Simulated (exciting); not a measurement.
# O K-edge absorption of LaGaO3, all-electron BSE

Aim: the O K absorption edge of LaGaO3 with the electron–hole interaction treated explicitly, and what each term of the kernel does.

Main program and level: exciting sodium; X-ray absorption, core-level Bethe-Salpeter equation, exchange and statically screened direct term, Tamm-Dancoff, all-electron LAPW+lo LDA.

**1. Set-up**

It takes space group Pm-3m (No. 221, cubic). Conventional cell: a = 3.913 Å, b = 3.913 Å, c = 3.913 Å, α = 90.00°, β = 90.00°, γ = 90.00°. Nearest to La lie 12 O at 2.77 Å. Ga has 6 O at 1.96 Å nearest. Nearest to O lie 2 Ga at 1.96 Å and 4 La at 2.77 Å. Farther neighbours and most contacts between anions are not listed.

Structure file:

```
La Ga O
1.0
     3.91346    0.00000    0.00000
     0.00000    3.91346    0.00000
     0.00000    0.00000    3.91346
La Ga O
1 1 3
Direct
  0.50000 0.50000 0.50000
  0.00000 0.00000 0.00000
  0.50000 0.00000 0.00000
  0.00000 0.00000 0.50000
  0.00000 0.50000 0.00000
```

Differences between curves are given as r.m.s. difference over r.m.s. height.

**2. Ground state**

The species files are the program's own, with muffin-tin radii set in the input.

input.xml

```
<input>
  <title>LaGaO3</title>
  <structure speciespath="." autormt="false" epslat="1.0e-5">
    <crystal>
      <basevect>7.3953600394 0.0000000000 0.0000000000</basevect>
      <basevect>0.0000000000 7.3953600394 0.0000000000</basevect>
      <basevect>0.0000000000 0.0000000000 7.3953600394</basevect>
    </crystal>
    <species speciesfile="La.xml" rmt="2.287">
      <atom coord="0.5000000000 0.5000000000 0.5000000000"/>
    </species>
    <species speciesfile="Ga.xml" rmt="2.079">
      <atom coord="0.0000000000 0.0000000000 0.0000000000"/>
    </species>
    <species speciesfile="O.xml" rmt="1.507">
      <atom coord="0.5000000000 0.0000000000 0.0000000000"/>
      <atom coord="0.0000000000 0.0000000000 0.5000000000"/>
      <atom coord="0.0000000000 0.5000000000 0.0000000000"/>
    </species>
  </structure>
  <groundstate do="fromscratch" xctype="LDA_PW" ngridk="4 4 4" rgkmax="7" gmaxvr="14" nempty="8" swidth="0.001" maxscl="100" epsengy="1e-5"/>
</input>
```

Command:

```
$ OMP_NUM_THREADS=1 mpirun -n 2 exciting
```

Numbers of over 12 decimals in the logs are rounded to 6 here.

Log:

```text
EXCITING SODIUM started
********************************************************************************
* Ground-state run starting from atomic densities                              *
********************************************************************************
+ Starting initialization                                                      +
[... lattice and species ...]
 Spin treatment                             :    spin-unpolarised
 Number of Bravais lattice symmetries       :      48
[...]
+ Self-consistent loop stopped                                                 +
 STATE.OUT is written
********************************************************************************
* Groundstate module stopped                                                   *
********************************************************************************
 Total time spent (seconds)                 :        87.82
- CAUTION! Warnings have been written in file WARNING.OUT !                    -
| EXCITING SODIUM stopped                                                      =
[key lines of the parts left out:]
Total energy                               :    -10657.31762656
Fermi energy                               :         0.35349182
```

Wall time 88 s (2 MPI ranks of Arm Neoverse V1, shared host).

The warnings file holds hints only, no warning.

The mesh shows a gap of 3.29 eV. Core levels (Dirac, from the valence top):

```
atom  level  energy (eV)
   O  1s1/2       -500.0
```

**3. A richer basis for the empty states**

Each species file gets more local orbitals, built from u and its energy derivative at 0.15 Ha and u at 0.9 Ha.

input.xml is that of step 2.

SPECIES.xml, added lines

```
<lo l="L">  <!-- L = 0, 1, 2, and 3 from Cs on -->
  <wf matchingOrder="0" trialEnergy="0.1500" searchE="false"/>
  <wf matchingOrder="1" trialEnergy="0.1500" searchE="false"/>
  <wf matchingOrder="0" trialEnergy="0.9000" searchE="false"/>
</lo>
```

Command:

```
$ OMP_NUM_THREADS=1 mpirun -n 2 exciting
```

Log:

```text
EXCITING SODIUM started
********************************************************************************
* Ground-state run starting from atomic densities                              *
********************************************************************************
+ Starting initialization                                                      +
[... lattice and species ...]
 Spin treatment                             :    spin-unpolarised
 Number of Bravais lattice symmetries       :      48
[...]
+ Self-consistent loop stopped                                                 +
 STATE.OUT is written
********************************************************************************
* Groundstate module stopped                                                   *
********************************************************************************
 Total time spent (seconds)                 :        95.29
- CAUTION! Warnings have been written in file WARNING.OUT !                    -
| EXCITING SODIUM stopped                                                      =
[key lines of the parts left out:]
Total energy                               :    -10657.31839682
Fermi energy                               :         0.35378947
```

Elapsed: 96 s, on 2 MPI ranks.

Against the first ground state the total energy moves by -4 meV an atom and the gap by 0.00 eV.

**4. Screening, kernels and BSE for O atom 3**

The absorber has 2 Ga at 1.96 Å (linear, site symmetry 4/mmm).

Changes to input.xml since step 3:

```diff
@@ -20,3 +20,20 @@
   </structure>
-  <groundstate do="fromscratch" xctype="LDA_PW" ngridk="4 4 4" rgkmax="7" gmaxvr="14" nempty="8" swidth="0.001" maxscl="100" epsengy="1e-5"/>
+  <groundstate do="skip" xctype="LDA_PW" ngridk="4 4 4" rgkmax="7" gmaxvr="14" nempty="8" swidth="0.001" maxscl="100" epsengy="1e-5"/>
+  <xs xstype="BSE" ngridk="4 4 4" ngridq="4 4 4" vkloff="0.097 0.273 0.493" rgkmax="7" nempty="38" gqmax="3" lmaxapwwf="5" lmaxemat="2" broad="0.01654" tevout="true">
+    <energywindow intv="18.052 19.669" points="439"/>
+    <screening screentype="full" nempty="58"/>
+    <BSE xas="true" xasspecies="3" xasatom="1" xasedge="K" bsetype="singlet" nstlxas="1 34"/>
+    <qpointset>
+      <qpoint>0 0 0</qpoint>
+    </qpointset>
+    <plan>
+      <doonly task="xsgeneigvec"/>
+      <doonly task="writepmatxs"/>
+      <doonly task="scrgeneigvec"/>
+      <doonly task="scrwritepmat"/>
+      <doonly task="screen"/>
+      <doonly task="scrcoulint"/>
+      <doonly task="exccoulint"/>
+    </plan>
+  </xs>
 </input>
```

input.xml for the last start (plan only)

```
  <plan>
    <doonly task="bse"/>
  </plan>
```

Command:

```
$ OMP_NUM_THREADS=1 mpirun -n 2 exciting
$ OMP_NUM_THREADS=2 exciting
```

Log:

```text
| EXCITING SODIUM started for task xsgeneigvec ( 301)                          =
One-shot GS runs for BSE calculations
One-shot GS runs for k+qmt/2 grids
Info(xsgeneigvec): Generating eigenvectors for Q-point      1
Info(xsgeneigvec): Generation of eigenvectors finished
| EXCITING SODIUM started for task writepmatxs ( 320)                          =
Info(writepmatxs): Momentum matrix elements finished
| EXCITING SODIUM started for task scrgeneigvec ( 401)                         =
One-shot GS runs for BSE calculations
One-shot GS runs for k+qmt/2 grids
[...]
Info(setup_bse_block): Setting up RR part of hamiltonian
Info(setup_bse_block): Singlet spin state
Info(bse): Diagonalizing RR Hamiltonian (TDA)
Info(bse): Invoking Lapack routine ZHEEVR
      4352 eigen solutions found in the interval:
         i1=       1 i2=    4352
Info(bse): Writing excition energies and oscillator strengths to text file.
Info(makespectrum_dist): Making spectrum using formula for coupling with time reversed AR basis.
Info(makespectrum_dist): Using formalism for vanishing momentum transfer.
Info(writederived): Writing quantities derived from the macroscopic dielectric function.
Info(bselauncher): Spectrum finished for iqmt=  1
Info(bselauncher): All done for BSE type singlet
```

Run time: 39 min. Hardware: 2 MPI ranks.

Wall time by task: xsgeneigvec 36 s, writepmatxs 15 s, scrgeneigvec 34 s, scrwritepmat 8.6 s, screen 6 min, scrcoulint 17 min, exccoulint 13 min, bse 73 s.

The O K spectrum of O atom 3 (energy from the Kohn–Sham onset, core level to the lowest empty state found on the meshes used, 503.23 eV; the ground-state mesh sets it, and the shifted mesh has its lowest transition 0.23 eV above it; Im ε scaled to the maximum of the singlet run; cut below the end of the band set):

```
E (eV)  Im ε
  -4.0  0.02
  -3.5  0.03
  -3.0  0.03
  -2.5  0.04
  -2.0  0.06
  -1.5  0.09
  -1.0  0.16
  -0.5  0.36
   0.0  0.49
   0.5  0.47
   1.0  0.70
   1.5  1.00
   2.0  0.84
   2.5  0.74
   3.0  0.67
   3.5  0.49
   4.0  0.34
   4.5  0.28
   5.0  0.25
   5.5  0.25
   6.0  0.30
   6.5  0.41
   7.0  0.47
   7.5  0.56
   8.0  0.66
   8.5  0.44
   9.0  0.30
   9.5  0.28
  10.0  0.31
  10.5  0.34
  11.0  0.30
  11.5  0.27
  12.0  0.27
  12.5  0.21
  13.0  0.15
  13.5  0.12
  14.0  0.10
  14.5  0.10
  15.0  0.08
  15.5  0.09
  16.0  0.15
  16.5  0.19
  17.0  0.20
  17.5  0.20
  18.0  0.20
  18.5  0.17
  19.0  0.13
  19.5  0.11
  20.0  0.10
  20.5  0.09
  21.0  0.09
```

Maxima (height): -0.1 eV (0.49), 1.5 eV (1.00), 7.8 eV (0.69), 10.4 eV (0.34) and 17.2 eV (0.20).

The Hamiltonian has 4352 rows. The lowest groups of eigenvalues and the brightest ones, on the scale above (the program counts from the shifted mesh's onset, 0.23 eV higher). Core spinors bring spin-forbidden partners, so dark means forbidden by spin or by symmetry, and the shifted mesh splits states that symmetry would keep together:

```
energy (eV)  states within 10 meV  relative strength
     -0.538                     2               dark
     -0.466                     2             9.7e-4
     -0.441                     4               0.29
     -0.410                     2              0.074
     -0.370                     6             9.4e-4
     -0.340                     2               dark
     -0.148                    10               0.43
      1.186                     1               0.63
      1.369                     2               0.32
      1.447                     2               0.31
      1.550                     4               0.54
      7.794                     4               0.44
      7.940                     3               1.00
```

**5. Independent particles**

Changes to input.xml since step 4:

```diff
@@ -24,3 +24,3 @@
     <screening screentype="full" nempty="58"/>
-    <BSE xas="true" xasspecies="3" xasatom="1" xasedge="K" bsetype="singlet" nstlxas="1 34"/>
+    <BSE xas="true" xasspecies="3" xasatom="1" xasedge="K" bsetype="IP" nstlxas="1 34"/>
     <qpointset>
@@ -29,9 +29,3 @@
     <plan>
-      <doonly task="xsgeneigvec"/>
-      <doonly task="writepmatxs"/>
-      <doonly task="scrgeneigvec"/>
-      <doonly task="scrwritepmat"/>
-      <doonly task="screen"/>
-      <doonly task="scrcoulint"/>
-      <doonly task="exccoulint"/>
+      <doonly task="bse"/>
     </plan>
```

Command:

```
$ OMP_NUM_THREADS=2 exciting
```

Log:

```text
| EXCITING SODIUM started for task bse ( 445)                                  =
Info(bselauncher): Init time:    1.730173
Info(bselauncher): Setting up and diagonalizing BSE Hamiltonian.
Info(bselauncher): Using momentum transfer vectors from list :   1 to  1
Info(bselauncher): Distributing qmt-points over   1 processes.
Info(bselauncher): BSE type: IP
Info(bselauncher): Momentum transfer list index: iqmt=  1
Info(bselauncher): Momentum transfer: vqmtl=   0.000   0.000   0.000
Info(bse): Inspecting occupations...
Info(setranges_modxs): Number of non-reduced k-points:       64
[...]
highest unoccupied state:  55
  Opening gap with a scissor of:      0.000/H      0.000/eV
Info(select_transitions): Number of participating transitions:    4352
Info(bse): Selecting transitions...
Info(bse):bsegap (eV):   503.457848
Info(bse): IP requested, nothing much to do
Info(bse): Writing excition energies and oscillator strengths to text file.
Info(makespectrum_dist): Making spectrum using formula for coupling with time reversed AR basis.
Info(makespectrum_dist): Using formalism for vanishing momentum transfer.
Info(writederived): Writing quantities derived from the macroscopic dielectric function.
Info(bselauncher): Spectrum finished for iqmt=  1
Info(bselauncher): All done for BSE type IP
```

It took 3 s on 2 threads.

Maxima (height): 4.1 eV (0.71), 9.6 eV (0.60), 10.5 eV (0.55) and 19.0 eV (0.29). Against the singlet run the r.m.s. difference is 67 %. Moving the earlier curve by +2.2 eV leaves 33 %. The highest maximum lies at 4.1 eV (0.71), against 1.5 eV (1.00).

**6. Exchange alone**

Changes to input.xml since step 5:

```diff
@@ -24,3 +24,3 @@
     <screening screentype="full" nempty="58"/>
-    <BSE xas="true" xasspecies="3" xasatom="1" xasedge="K" bsetype="IP" nstlxas="1 34"/>
+    <BSE xas="true" xasspecies="3" xasatom="1" xasedge="K" bsetype="RPA" nstlxas="1 34"/>
     <qpointset>
```

Command:

```
$ OMP_NUM_THREADS=2 exciting
```

Log:

```text
| EXCITING SODIUM started for task bse ( 445)                                  =
Info(bselauncher): Init time:    1.735476
Info(bselauncher): Setting up and diagonalizing BSE Hamiltonian.
Info(bselauncher): Using momentum transfer vectors from list :   1 to  1
Info(bselauncher): Distributing qmt-points over   1 processes.
Info(bselauncher): BSE type: RPA
Info(bselauncher): Momentum transfer list index: iqmt=  1
Info(bselauncher): Momentum transfer: vqmtl=   0.000   0.000   0.000
Info(bse): Inspecting occupations...
Info(setranges_modxs): Number of non-reduced k-points:       64
[...]
Info(setup_bse_block): Setting up RR part of hamiltonian
Info(setup_bse_block): Using RPA approximation
Info(bse): Diagonalizing RR Hamiltonian (TDA)
Info(bse): Invoking Lapack routine ZHEEVR
      4352 eigen solutions found in the interval:
         i1=       1 i2=    4352
Info(bse): Writing excition energies and oscillator strengths to text file.
Info(makespectrum_dist): Making spectrum using formula for coupling with time reversed AR basis.
Info(makespectrum_dist): Using formalism for vanishing momentum transfer.
Info(writederived): Writing quantities derived from the macroscopic dielectric function.
Info(bselauncher): Spectrum finished for iqmt=  1
Info(bselauncher): All done for BSE type RPA
```

The job ended after 72 s (2 threads).

Maxima (height): 4.2 eV (0.70), 9.7 eV (0.59), 10.6 eV (0.57) and 19.1 eV (0.29). Against the independent-particle run the r.m.s. difference is 3 %.

**7. A changed run**

In this try the input is made faulty on purpose, to show what that does.

Changes to input.xml since step 6:

```diff
@@ -23,4 +23,4 @@
     <energywindow intv="18.052 19.669" points="439"/>
-    <screening screentype="full" nempty="58"/>
-    <BSE xas="true" xasspecies="3" xasatom="1" xasedge="K" bsetype="RPA" nstlxas="1 34"/>
+    <screening screentype="full" nempty="8"/>
+    <BSE xas="true" xasspecies="3" xasatom="1" xasedge="K" bsetype="singlet" nstlxas="1 34"/>
     <qpointset>
@@ -29,3 +29,6 @@
     <plan>
-      <doonly task="bse"/>
+      <doonly task="scrgeneigvec"/>
+      <doonly task="scrwritepmat"/>
+      <doonly task="screen"/>
+      <doonly task="scrcoulint"/>
     </plan>
```

Command:

```
$ OMP_NUM_THREADS=1 mpirun -n 2 exciting
```

Log:

```text
| EXCITING SODIUM started for task scrgeneigvec ( 401)                         =
One-shot GS runs for BSE calculations
One-shot GS runs for k+qmt/2 grids
Info(xsgeneigvec): Generating eigenvectors for Q-point      1
Using screening GS parameters.
Info(xsgeneigvec): Generation of eigenvectors finished
| EXCITING SODIUM started for task scrwritepmat ( 420)                         =
Info(writepmatxs): Momentum matrix elements finished
Info(scrwritepmat): Momentum matrix elements for screening finished
| EXCITING SODIUM started for task screen ( 430)                               =
Info(screenlauncher): Calculating screening for unshifted q-grid.
Info(screenlauncher): Number of q points:      10
Info(screenlauncher): lowest (partially)  unoccupied state:     22
Info(screenlauncher): highest (partially) occupied state  :     21
Info(screenlauncher): number of occupied states considered:   21
Info(screenlauncher): number of unoccupied states considered:    9
Info(screenlauncher): Starting loop over q-points
Info(screenlauncher): Screening for unshifted q-grid finished
Info(screenlauncher): Screening finished
| EXCITING SODIUM started for task scrcoulint ( 440)                           =
Info(scrcoulintlauncher): Setting up screened Coulomb interaction matrix W.
Info(scrcoulintlauncher): Using momentum transfer vectors from list :   1 to  1
Info(scrcoulintlauncher): Calculating screened Coulomb interaction matrix W
Info(scrcoulintlauncher): Momentum transfer list index: iqmt=  1
Info(scrcoulintlauncher): Momentum transfer: vqmtl=   0.000   0.000   0.000
Info(scrcoulintlauncher): Calculating RR block of W
Info(scrcoulint): Inspecting occupations...
Info(setranges_modxs): Number of non-reduced k-points:       64
Info(setranges_modxs): Number of states considered:       60
Info(setranges_modxs): Number of (partially) occupied states:        2
Info(setranges_modxs): Highest (partially) occupied states:       21
Info(setranges_modxs): Number of (partially) unoccupied states:       39
Info(setranges_modxs): Lowest (partially) unoccupied states:       22
Info(scrcoulint): Selecting transitions...
Info(select_transitions): Inspecting transitions in the  band interval:
  lowest occupied state:   1
  highest occupied state:   2
  lowest unoccupied state:  22
  highest unoccupied state:  55
  Opening gap with a scissor of:      0.000/H      0.000/eV
Info(select_transitions): Number of participating transitions:    4352
Info(scrcoulint): Size of file SCCLI will be about     0.143318 GB
Info(scrcoulint): Using q-grid
Info(scrcoulint): Number of reduced q-points:     10
Info(scrcoulint): Number of non-reduced q-points:     64
```

It took 17 min on 2 MPI ranks.

The run was cut off at its time limit.

What this input changed: empty states in the screening from 58 to 8.

(Part 1 of 2 ends here.)

[Banner, clock and machine lines of the logs are left out without a mark of their own.]

[Logs are printed without paths, hosts, clocks, repeated set-up lines and the standing remarks that a program may print on its own settings, such as how far it seeks lower states.]

[Hosts, paths, dates, database ids (printed as entryN), source tags and the programs' standing remarks are cut or masked in the printed files.]
